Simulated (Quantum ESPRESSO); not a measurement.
## AlN (F-43m): functionals and potentials for phonons

Wanted: the same phonon run on AlN (F-43m) at several levels.

Program: Quantum ESPRESSO 7.5. Level of theory: DFT LDA, scalar-relativistic, plane waves, PseudoDojo norm-conserving pseudopotentials. Results are calculated unless marked as measured.

## (1) Set-up

It takes space group F-43m (No. 216, cubic). The conventional cell has a = 4.368 Å, b = 4.368 Å, c = 4.368 Å, α = 90.00°, β = 90.00°, γ = 90.00°. Nearest to Al lie 4 N at 1.89 Å. N has 4 Al at 1.89 Å nearest. Farther neighbours and most contacts between anions are not listed.

## (2) A first look

Before anything dear is run, a loose run with smearing shows whether this is a metal and how far the cell is from rest.

probe.in

```
 &control
    calculation='scf',
    prefix='x',
    outdir='./tmp',
    pseudo_dir='./pseudo',
    tprnfor=.true.,
    tstress=.true.,
    verbosity='high',
 /
 &system
    ibrav=0,
    nat=2,
    ntyp=2,
    ecutwfc=84.0,
    occupations='smearing',
    smearing='gaussian',
    degauss=0.01,
 /
 &electrons
    conv_thr=1.0d-07,
    mixing_beta=0.7,
    electron_maxstep=100,
 /
ATOMIC_SPECIES
 Al     26.9815  Al.upf
 N      14.0070  N.upf
CELL_PARAMETERS angstrom
     0.000000000    2.183993560    2.183993560
     2.183993560    0.000000000    2.183993560
     2.183993560    2.183993560    0.000000000
ATOMIC_POSITIONS crystal
 Al     0.000000000   0.000000000   0.000000000
 N      0.750000000   0.750000000   0.750000000
K_POINTS automatic
 8 8 8 0 0 0
```

The run is started by

```
> OMP_NUM_THREADS=1 mpirun -n 4 pw.x -nk 4 -in probe.in > probe.out
```

Output:

```text
[banners, grids, parts of the stress and lines that vanish by symmetry left out]
Program PWSCF v.7.5
     Message from routine setup:
     using ibrav=0 with symmetry is DISCOURAGED, use correct ibrav instead
[...]
kinetic-energy cutoff     =      84.0000  Ry
     charge density cutoff     =     336.0000  Ry
     scf convergence threshold =      1.0E-07
[...]
Exchange-correlation= SLA  PW   NOGX NOGC
                           (   1   4   0   0   0   0   0)
[...]
24 Sym. Ops. (no inversion) found
[...]
(     0          1          0      )
                  (     0          0          1      )
[...]
( -0.0000000  1.0000000  0.0000000 )
                  ( -0.0000000  0.0000000  1.0000000 )
[...]
(     1          0         -1      )
                  (     0          0         -1      )
[...]
(  0.0000000  1.0000000 -0.0000000 )
[...]
(     1         -1          0      )
                  (     0         -1          0      )
[...]
(  0.0000000 -0.0000000  1.0000000 )
                  (  0.0000000 -1.0000000  0.0000000 )
[...]
number of k points=    29  Gaussian smearing, width (Ry)=  0.0100
[...]
End of self-consistent calculation
[...]
the Fermi energy is     9.0384 ev
!    total energy              =     -25.68364350 Ry
[...]
convergence has been achieved in   9 iterations
[...]
atom    1 type  1   force =     0.00000000    0.00000000    0.00000000
     atom    2 type  2   force =     0.00000000    0.00000000    0.00000000
[...]
Total force =     0.000000     Total SCF correction =     0.000000
[...]
total   stress  (Ry/bohr**3)                   (kbar)     P=      -48.31
[...]
XML data file, charge density, pseudopotentials, collected wavefunctions

   JOB DONE.
```

Wall time 4.4 s (4 MPI ranks of Intel Xeon at 2.70GHz, shared host).

This step gave:

```
volume per atom   : 10.42 Å³
pressure          : -4.831 GPa
gap on the k-mesh : 3.258 eV
```

A gap of 3.3 eV opens on this mesh, so the crystal is taken as an insulator; the start stands at -4.8 GPa.

## (3) Relaxation

The relaxation runs at a cutoff a fifth above that of the response, since stress converges more slowly with the basis than frequencies do. Forces and stress are brought to rest with tight thresholds.

relax.in

```
 &control
    calculation='vc-relax',
    prefix='x',
    outdir='./tmp',
    pseudo_dir='./pseudo',
    tprnfor=.true.,
    tstress=.true.,
    forc_conv_thr=2.0d-05,
    etot_conv_thr=1.0d-07,
    nstep=40,
 /
 &system
    ibrav=0,
    nat=2,
    ntyp=2,
    ecutwfc=101,
    occupations='fixed',
    nbnd=6,
 /
 &electrons
    conv_thr=1.0d-11,
    mixing_beta=0.7,
    electron_maxstep=100,
 /
 &ions
 /
 &cell
    press_conv_thr=0.2,
 /
ATOMIC_SPECIES
 Al     26.9815  Al.upf
 N      14.0070  N.upf
CELL_PARAMETERS angstrom
     0.000000000    2.183993560    2.183993560
     2.183993560    0.000000000    2.183993560
     2.183993560    2.183993560    0.000000000
ATOMIC_POSITIONS crystal
 Al     0.000000000   0.000000000   0.000000000
 N      0.750000000   0.750000000   0.750000000
K_POINTS automatic
 8 8 8 0 0 0
```

The run is started by

```
> OMP_NUM_THREADS=1 mpirun -n 4 pw.x -nk 4 -in relax.in > relax.out
```

Output:

```text
[banners, grids, parts of the stress and lines that vanish by symmetry left out]
[banner, memory and clock lines left out]
Program PWSCF v.7.5

[...]
kinetic-energy cutoff     =     101.0000  Ry
     charge density cutoff     =     404.0000  Ry
     scf convergence threshold =      1.0E-11
[...]
energy convergence thresh.=      1.0E-07
     force convergence thresh. =      2.0E-05
     press convergence thresh. =      2.0E-01
     Exchange-correlation= SLA  PW   NOGX NOGC
                           (   1   4   0   0   0   0   0)
[...]
24 Sym. Ops. (no inversion) found
[...]
number of k points=    29
[...]
End of self-consistent calculation
[...]
highest occupied, lowest unoccupied level (ev):     6.6468    9.9053
!    total energy              =     -25.68367886 Ry
[...]
convergence has been achieved in  15 iterations
[...]
atom    1 type  1   force =    -0.00000000    0.00000000   -0.00000000
     atom    2 type  2   force =     0.00000000   -0.00000000    0.00000000
     Total force =     0.000000     Total SCF correction =     0.000000
[...]
total   stress  (Ry/bohr**3)                   (kbar)     P=      -48.35
[...]
number of bfgs steps    =   0
[...]
CELL_PARAMETERS (angstrom)
[...]
ATOMIC_POSITIONS (crystal)
Al               0.0000000000       -0.0000000000        0.0000000000
N                0.7500000000        0.7500000000        0.7500000000
[...]
New effective cutoffs (rho, wfc):  409.99  102.67
[...]
End of self-consistent calculation
[...]
highest occupied, lowest unoccupied level (ev):     6.9046   10.1754
!    total energy              =     -25.68424014 Ry
[...]
convergence has been achieved in   9 iterations
[...]
atom    1 type  1   force =     0.00000000    0.00000000    0.00000000
     atom    2 type  2   force =     0.00000000   -0.00000000   -0.00000000
     Total force =     0.000000     Total SCF correction =     0.000000
[...]
total   stress  (Ry/bohr**3)                   (kbar)     P=        1.33
[...]
number of bfgs steps    =   1
[...]
CELL_PARAMETERS (angstrom)
[...]
ATOMIC_POSITIONS (crystal)
Al               0.0000000000       -0.0000000000        0.0000000000
N                0.7500000000        0.7500000000        0.7500000000
[...]
New effective cutoffs (rho, wfc):  409.81  102.63
[...]
End of self-consistent calculation
[...]
highest occupied, lowest unoccupied level (ev):     6.8977   10.1682
!    total energy              =     -25.68424053 Ry
[...]
convergence has been achieved in   9 iterations
[...]
atom    1 type  1   force =     0.00000000   -0.00000000   -0.00000000
     atom    2 type  2   force =    -0.00000000    0.00000000    0.00000000
     Total force =     0.000000     Total SCF correction =     0.000000
[...]
total   stress  (Ry/bohr**3)                   (kbar)     P=       -0.05
[...]
number of bfgs steps    =   2
[...]
small trust_radius: resetting bfgs history
[...]
CELL_PARAMETERS (angstrom)
[...]
ATOMIC_POSITIONS (crystal)
Al              -0.0000000000       -0.0000000000        0.0000000000
N                0.7500000000        0.7500000000        0.7500000000
[...]
New effective cutoffs (rho, wfc):  409.82  102.63
[...]
End of self-consistent calculation
[...]
highest occupied, lowest unoccupied level (ev):     6.8980   10.1685
!    total energy              =     -25.68424053 Ry
[...]
convergence has been achieved in   6 iterations
[...]
atom    1 type  1   force =     0.00000000   -0.00000000    0.00000000
     atom    2 type  2   force =    -0.00000000   -0.00000000    0.00000000
     Total force =     0.000000     Total SCF correction =     0.000000
[...]
total   stress  (Ry/bohr**3)                   (kbar)     P=        0.00
[...]
bfgs converged in   4 scf cycles and   3 bfgs steps
[...]
End of BFGS Geometry Optimization
     Final enthalpy           =     -25.6842405333 Ry
     File ./tmp/x.bfgs deleted, as requested
[...]
CELL_PARAMETERS (angstrom)
[...]
ATOMIC_POSITIONS (crystal)
Al              -0.0000000000       -0.0000000000        0.0000000000
N                0.7500000000        0.7500000000        0.7500000000
[...]
Final scf calculation at the relaxed structure.
[...]
kinetic-energy cutoff     =     101.0000  Ry
     charge density cutoff     =     404.0000  Ry
     scf convergence threshold =      1.0E-13
[...]
press convergence thresh. =      2.0E-01
     Exchange-correlation= SLA  PW   NOGX NOGC
                           (   1   4   0   0   0   0   0)
[...]
24 Sym. Ops. (no inversion) found
[...]
number of k points=    29
[...]
c_bands:  1 eigenvalues not converged
     c_bands:  1 eigenvalues not converged
[...]
End of self-consistent calculation
[...]
highest occupied, lowest unoccupied level (ev):     6.8980   10.1685
!    total energy              =     -25.68423497 Ry
[...]
convergence has been achieved in  21 iterations
[...]
atom    1 type  1   force =     0.00000000    0.00000000    0.00000000
     atom    2 type  2   force =    -0.00000000    0.00000000   -0.00000000
     Total force =     0.000000     Total SCF correction =     0.000000
[...]
total   stress  (Ry/bohr**3)                   (kbar)     P=        0.02
[...]
XML data file, charge density, pseudopotentials, collected wavefunctions
```

Wall time 25 s (4 MPI ranks); 98 s of CPU time.

The steps of the relaxation:

| step | energy less that of the first step (eV) | largest force (eV/Å) | pressure (GPa) | volume (Å³) |
| --- | --- | --- | --- | --- |
| 1 | 0.0000 | 0.0000 | -4.83 | 20.83 |
| 2 | -0.0076 | 0.0000 | 0.13 | 20.33 |
| 3 | -0.0076 | 0.0000 | -0.01 | 20.34 |
| 4 | -0.0076 | 0.0000 | 0.00 | 20.34 |
| 5 | -0.0076 | 0.0000 | 0.00 | 20.34 |

| conventional cell, symmetrised | before | after | change |
| --- | --- | --- | --- |
| a (Å) | 4.368 | 4.333 | -0.8 % |
| b (Å) | 4.368 | 4.333 | -0.8 % |
| c (Å) | 4.368 | 4.333 | -0.8 % |
| volume (Å³/atom) | 10.42 | 10.17 | -2.4 % |

Final coordinates:

```
Al N
1.0
     0.00000    2.16650    2.16650
     2.16650    0.00000    2.16650
     2.16650    2.16650    0.00000
Al N
1 1
Direct
  0.00000 0.00000 0.00000
  0.75000 0.75000 0.75000
```

The last row of the table of steps is pw.x's closing run on a basis chosen anew for the final cell, so its energy can jump.

Numbers from this step:

- volume per atom: 10.17 Å³
- pressure: 0.002 GPa
- gap on the k-mesh: 3.271 eV

The volume changes by -2.4 % from the cell with which this run began.

## (4) Self-consistent run for the response

Perturbation theory inherits every error of the wavefunctions, so the threshold is set near the limit of the arithmetic. With a gap, occupations are fixed, which also allows the response to an electric field.

scf.in

```
 &control
    calculation='scf',
    prefix='x',
    outdir='./tmp',
    pseudo_dir='./pseudo',
    tprnfor=.true.,
    tstress=.true.,
 /
 &system
    ibrav=0,
    nat=2,
    ntyp=2,
    ecutwfc=84.0,
    occupations='fixed',
    nbnd=6,
 /
 &electrons
    conv_thr=1.0d-12,
    mixing_beta=0.7,
    electron_maxstep=100,
 /
ATOMIC_SPECIES
 Al     26.9815  Al.upf
 N      14.0070  N.upf
CELL_PARAMETERS angstrom
     0.000000000    2.166501354    2.166501354
     2.166501354    0.000000000    2.166501354
     2.166501354    2.166501354    0.000000000
ATOMIC_POSITIONS crystal
 Al     0.000000000   0.000000000   0.000000000
 N      0.750000000   0.750000000   0.750000000
K_POINTS automatic
 8 8 8 0 0 0
```

The run is started by

```
> OMP_NUM_THREADS=1 mpirun -n 4 pw.x -nk 4 -in scf.in > scf.out
```

Output:

```text
[banners, grids, parts of the stress and lines that vanish by symmetry left out]
[banner, memory and clock lines left out]
Program PWSCF v.7.5

[...]
kinetic-energy cutoff     =      84.0000  Ry
     charge density cutoff     =     336.0000  Ry
     scf convergence threshold =      1.0E-12
[...]
Exchange-correlation= SLA  PW   NOGX NOGC
                           (   1   4   0   0   0   0   0)
[...]
24 Sym. Ops. (no inversion) found
[...]
number of k points=    29
[...]
End of self-consistent calculation
[...]
highest occupied, lowest unoccupied level (ev):     6.8981   10.1686
!    total energy              =     -25.68419865 Ry
[...]
convergence has been achieved in  15 iterations
[...]
atom    1 type  1   force =    -0.00000000    0.00000000    0.00000000
     atom    2 type  2   force =     0.00000000    0.00000000   -0.00000000
     Total force =     0.000000     Total SCF correction =     0.000000
[...]
total   stress  (Ry/bohr**3)                   (kbar)     P=        0.12
[...]
XML data file, charge density, pseudopotentials, collected wavefunctions
```

It took 5.5 s on 4 MPI ranks; 21 s of CPU time.

This step gave:

```
pressure          : 0.01200 GPa
gap on the k-mesh : 3.270 eV
```

The cell stands at 0.012 GPa, close enough for phonons.

[end of part 1 of 4]

[Host names and launcher messages were left out of these logs when they were recorded.]

[Logs are printed without paths, hosts, clocks, repeated set-up lines and the standing remarks that a program may print on its own settings, such as how far it seeks lower states.]

[Hosts, paths, dates, database ids (printed as entryN), source tags and the programs' standing remarks are cut or masked in the printed files.]
